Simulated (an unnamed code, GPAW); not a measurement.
# MgCl2 (model structure) sheet: optical absorption

Wanted: the polarisability per area and the absorbance of a MgCl2 (model structure) sheet. The cell was made here by substitution or stacking, whether or not such a phase is known. The cell is first relaxed with the unnamed code.

Main program and level: GPAW 26.7.0; DFT, PBE, plane-wave PAW (GPAW data sets), scalar-relativistic, RPA, optical limit.

Most raw output is cut from this account.

**1. Starting point**

The cell holds 3 atoms: 2 Cl and 1 Mg. Its edges and angles: a = 3.828 Å, b = 3.828 Å, c = 29.503 Å, α = 90.0°, β = 90.0°, γ = 60.2°. All Cd replaced by Mg in a single layer of CdCl2. Vacuum lies along c. The height across the vacuum is the one that the program set for its solve, not the one typed.

**2. Relaxation**

Spectra hang on bond lengths, so the cell is first brought to its minimum.

This step: DFT, PBE, plane-wave PAW, default files, scalar-relativistic, relaxation (unnamed code).

File input.yaml:

```yaml
crystal:
  lattice:
    - [3.82796419, 0.0, 0.0]
    - [1.9011766, 3.32215699, 0.0]
    - [0.0, 0.0, 18.87396684]
  atoms:
    - { symbol: Cl, position: [-5.0e-09, 5.0e-09, 0.57554503] }
    - { symbol: Cl, position: [0.334341825, 0.330986035, 0.42445497] }
    - { symbol: Mg, position: [0.66717091, 0.66549302, 0.5] }
  periodic: [true, true, false]
kpoints:
  mp_grid: { grid: [7, 7, 1] }
scf:
  occupations: { method: fermi_dirac, width: 0.05 }
hamiltonian:
  xc: pbe
output:
  forces: true
  stress: true
relax:
  f_tol: 0.02
  max_steps: 50
  cell: {}
```

Launch:

```sh
$ dft run input.yaml --threads 1 --pin off --max-ram 4096MiB --backend cpu --events-out ev --progress --plain --runs-dir out
```

It took 46 s on 1 thread of Arm Neoverse V1, shared host; peak memory 0.57 GiB.

With the open boundary the program solves in a cell lengthened to 29.5 Å along the normal; volumes below are of that cell.

Step by step:

```csv
step,energy less that of the first step (eV),largest force component (eV/Å),volume (Å³)
1,0.0000,0.6038,375.20
2,-0.0769,0.3244,367.68
3,-0.1121,0.0224,360.04
4,-0.1269,0.0165,348.83
5,-0.1280,0.0013,345.35
6*,-0.1279,0.0012,345.35
```

Relaxation steps marked * repeat the geometry before them on a plane-wave basis chosen anew for their cell, so energy and pressure can jump there.

Forces are held to the 2 operations that the run works with; a distortion that breaks them can't arise in this run.

```csv
cell as run,before,after,change
a (Å),3.828,3.676,-4.0 %
b (Å),3.828,3.676,-4.0 %
γ (°),60.22,60.01,-0.3 %
```

The atoms that moved most (Å, along periodic axes as changes of fractional coordinates times the final cell, across vacuum about the mean position):

```csv
atom,dx,dy,dz,length
Cl2,0.000,0.004,0.054,0.054
Cl1,0.000,-0.004,-0.054,0.054
```

Final coordinates:

```
Cl Mg
1.0
     3.67632    0.00673    0.00000
     1.83170    3.18735    0.00000
     0.00000    0.00000   29.50334
Cl Mg
2 1
Direct
  0.00047 0.99879 0.36637
  0.33387 0.33220 0.27335
  0.66717 0.66549 0.31986
```

The relaxation ends with a largest force component of 0.0012 eV/Å.

**3. Ground state**

First the ground state: is it a metal or has it a gap?

This step: DFT, PBE, plane-wave PAW (GPAW data sets), scalar-relativistic, ground state (GPAW 26.7.0).

The cell differs from the one that the last finished run ended in (c 29.503 → 18.874 Å).

File gs.py:

```python
from ase import Atoms
from ase.dft.bandgap import bandgap
from gpaw import GPAW, PW, FermiDirac

atoms = Atoms(['Cl', 'Cl', 'Mg'],
              cell=[[3.676434386501, 0.007093225398, 0.000000000000],
                    [1.832074279861, 3.187432186756, 0.000000000000],
                    [0.000000000000, 0.000000000000, 18.873966840000]],
              scaled_positions=[[0.000504243333, 0.998826353333, 0.572705708000],
                                [0.333837576667, 0.332159686667, 0.427294292000],
                                [0.667170910000, 0.665493020000, 0.500000000000]],
              pbc=[True, True, False])
atoms.calc = GPAW(mode=PW(500), xc='PBE', kpts={'size': (7, 7, 1), 'gamma': True},
                  occupations=FermiDirac(0.05), maxiter=150, txt='gs.txt')
print('energy (eV)', atoms.get_potential_energy())
print('Fermi level (eV)', atoms.calc.get_fermi_level())
print('valence electrons', atoms.calc.get_number_of_electrons())
print('gap (eV)', bandgap(atoms.calc, output=None)[0])
print('direct gap (eV)', bandgap(atoms.calc, direct=True, output=None)[0])
atoms.calc.write('gs.gpw')
```

Launch:

```sh
$ OMP_NUM_THREADS=1 python gs.py
```

This step gave:

| Quantity | Value |
| --- | --- |
| energy | -10.82 eV |
| Fermi energy | -2.670 eV |
| gap on the k-mesh | 5.983 eV |
| direct gap on the mesh | 5.983 eV |
| electrons | 24 |

There is a gap, 5.98 eV on this mesh (points off the mesh can give less), so no carriers' term is needed.

**4. Bands for the response**

The response needs many more empty bands than the density does.

This step: DFT, PBE, plane-wave PAW (GPAW data sets), scalar-relativistic, bands at fixed density (GPAW 26.7.0).

File nscf.py:

```python
from ase.dft.bandgap import bandgap
from gpaw import GPAW, FermiDirac

calc = GPAW('gs.gpw').fixed_density(kpts={'size': (18, 18, 1), 'gamma': True}, nbands=55, convergence={'bands': 49},
                                    occupations=FermiDirac(0.001), txt='nscf.txt')
print('gap (eV)', bandgap(calc, output=None)[0])
print('direct gap (eV)', bandgap(calc, direct=True, output=None)[0])
print('top band over the Fermi level (eV)', min(calc.get_eigenvalues(kpt=k)[48] for k in range(len(calc.get_ibz_k_points()))) - calc.get_fermi_level())
calc.write('full.gpw', mode='all')
```

Launch:

```sh
$ OMP_NUM_THREADS=1 python nscf.py
```

**5. Dielectric function, RPA**

Local fields let the induced charge screen the field inside the cell, which as a rule lowers ε, most along directions where the density is uneven.

This step: DFT, PBE, plane-wave PAW (GPAW data sets), scalar-relativistic, RPA, optical limit (GPAW 26.7.0).

File df.py:

```python
from gpaw.response.df import DielectricFunction

df = DielectricFunction('full.gpw', frequencies={'type': 'nonlinear', 'domega0': 0.03, 'omega2': 8},
                        ecut=60,
                        eta=0.15,
                        nbands=49,
                        truncation='2D',
                        txt='df.txt')
for direction in ['x', 'z']:
    df.get_polarizability(xc='RPA', direction=direction, filename=f'df_{direction}.csv')
```

Launch:

```sh
$ OMP_NUM_THREADS=1 python df.py
```

Read-outs, printed or worked out from the files:

```
static polarisability along x : 0.7976 Å
strongest absorbance peak     : 8.501 eV
peak absorbance               : 11.94 %
```

Some rows of df_x.csv (energy; Re and Im without local fields; Re and Im with them):

```text
0.000000, 1.032047, -0.000000, 0.797624, -0.000000
0.429336, 1.034160, 0.001482, 0.799166, 0.001082
0.878195, 1.040958, 0.003080, 0.804128, 0.002249
1.347938, 1.053343, 0.004865, 0.813176, 0.003556
1.840057, 1.072610, 0.006941, 0.827269, 0.005081
2.356191, 1.100675, 0.009471, 0.847839, 0.006951
2.898142, 1.140482, 0.012731, 0.877110, 0.009382
3.467895, 1.196822, 0.017234, 0.918759, 0.012786
4.067647, 1.278212, 0.024086, 0.979468, 0.018081
4.699832, 1.402157, 0.036313, 1.073459, 0.027883
5.367152, 1.617274, 0.068070, 1.242478, 0.055121
6.072622, 1.994107, 0.449820, 1.547608, 0.414950
6.819608, 1.953387, 0.620076, 1.374295, 0.568769
7.611886, 2.736994, 1.197528, 1.816099, 0.920009
8.453705, 1.261220, 3.398709, 1.000703, 2.504623
9.349861, 0.693414, 2.229239, 0.149063, 1.354214
10.305790, 0.108465, 2.225928, 0.020230, 1.201561
11.327680, -1.156909, 2.675522, 0.213794, 1.421903
12.422601, -1.045919, 1.220530, -0.350086, 1.061500
13.598673, -0.738133, 0.862298, -0.360205, 0.601311
14.865263, -0.843446, 0.483846, -0.442613, 0.666710
```

The absorbance of the free sheet, E ∥ x has structure finer than the step of the table below, so its rows give means over 0.5 eV, whole bins alone (the curve runs from 0 to 15.0 eV). Peaks (eV: height): 8.52: 11.9, 11.56: 10.4, 14.40: 6.64.

Values under the direct gap are tails of Lorentzian lines. The absorbance of the free sheet, E ∥ x by photon energy; means over each step:

```csv
photon energy (eV),"absorbance of the free sheet, E ∥ x (%)"
0.5,4.4e-4
1.0,0.00168
1.5,0.00388
2.0,0.00723
2.5,0.0121
3.0,0.0191
3.5,0.0292
4.0,0.0446
4.5,0.0696
5.0,0.118
5.5,0.258
6.0,1.23
6.5,2.14
7.0,2.48
7.5,3.75
8.0,7.51
8.5,11.2
9.0,8.72
9.5,7.43
10.0,8.12
10.5,7.08
11.0,7.78
11.5,9.91
12.0,8.62
12.5,7.69
13.0,6.92
13.5,5.31
14.0,6.09
14.5,6.47
```

The Im polarisability per area has structure finer than the step of the table below, so its rows give means over 0.5 eV, whole bins alone (the curve runs from 0 to 15.0 eV). Peaks (eV: height): E ∥ x 8.52: 2.51, 11.56: 1.59; E ∥ z 10.59: 0.157, 13.77: 0.251.

Values under the direct gap are tails of Lorentzian lines. Table of Im polarisability per area by photon energy; means over each step:

```csv
photon energy (eV),E ∥ x (Å),E ∥ z (Å)
0.5,0.00126,1.5e-4
1.0,0.00258,3.0e-4
1.5,0.00402,4.6e-4
2.0,0.00564,6.3e-4
2.5,0.00756,8.2e-4
3.0,0.00994,0.00102
3.5,0.0131,0.00127
4.0,0.0174,0.00156
4.5,0.0242,0.00195
5.0,0.0368,0.00253
5.5,0.0734,0.00364
6.0,0.323,0.00902
6.5,0.528,0.0241
7.0,0.571,0.0316
7.5,0.817,0.0381
8.0,1.60,0.0387
8.5,2.34,0.0634
9.0,1.68,0.0773
9.5,1.33,0.0854
10.0,1.39,0.105
10.5,1.14,0.154
11.0,1.21,0.147
11.5,1.51,0.111
12.0,1.24,0.105
12.5,1.05,0.121
13.0,0.900,0.121
13.5,0.654,0.190
14.0,0.728,0.209
14.5,0.751,0.238
```

The Re polarisability per area by photon energy:

```csv
photon energy (eV),E ∥ x (Å),E ∥ z (Å)
0.0,0.798,0.278
0.5,0.800,0.278
1.0,0.806,0.279
1.5,0.817,0.280
2.0,0.833,0.282
2.5,0.855,0.285
3.0,0.884,0.288
3.5,0.922,0.291
4.0,0.972,0.296
4.5,1.04,0.302
5.0,1.14,0.309
5.5,1.29,0.319
6.0,1.56,0.334
6.5,1.40,0.341
7.0,1.50,0.345
7.5,1.76,0.353
8.0,2.06,0.363
8.5,0.814,0.378
9.0,0.0839,0.381
9.5,0.236,0.375
10.0,0.162,0.407
10.5,0.0707,0.379
11.0,0.240,0.346
11.5,0.0355,0.342
12.0,-0.440,0.380
12.5,-0.370,0.396
13.0,-0.484,0.437
13.5,-0.430,0.498
14.0,-0.251,0.433
14.5,-0.398,0.507
```

**6. Summary of results**

```json
{
 "static polarisability along x": "0.798 Å",
 "strongest absorbance peak": "8.50 eV",
 "peak absorbance": "11.9 %"
}
```

At this level (PBE, RPA) the MgCl2 sheet has a static in-plane polarisability of 0.80 Å and absorbs 0.0 % of green light at normal incidence. In the base run the highest peak of the absorbance is 11.9 % of normally incident light, at 8.50 eV (E ∥ x, up to 15 eV). On the mesh the gap is 5.98 eV and the least direct gap 5.98 eV. Excitons and phonon-assisted transitions are missing; PBE gaps are as a rule too small, which pulls the onset down and the polarisability up. The sum runs over mesh points, so small or evenly spaced maxima can still be ripples of the mesh. GPAW gives the polarisability directly, with the Coulomb interaction cut off across the sheet.

[Machine, clock and banner lines and Python warnings are left out of the logs.]

[Logs are printed without paths, hosts, clocks, repeated set-up lines and the standing remarks that a program may print on its own settings, such as how far it seeks lower states.]

[Hosts, paths, dates, database ids (printed as entryN), source tags and the programs' standing remarks are cut or masked in the printed files.]
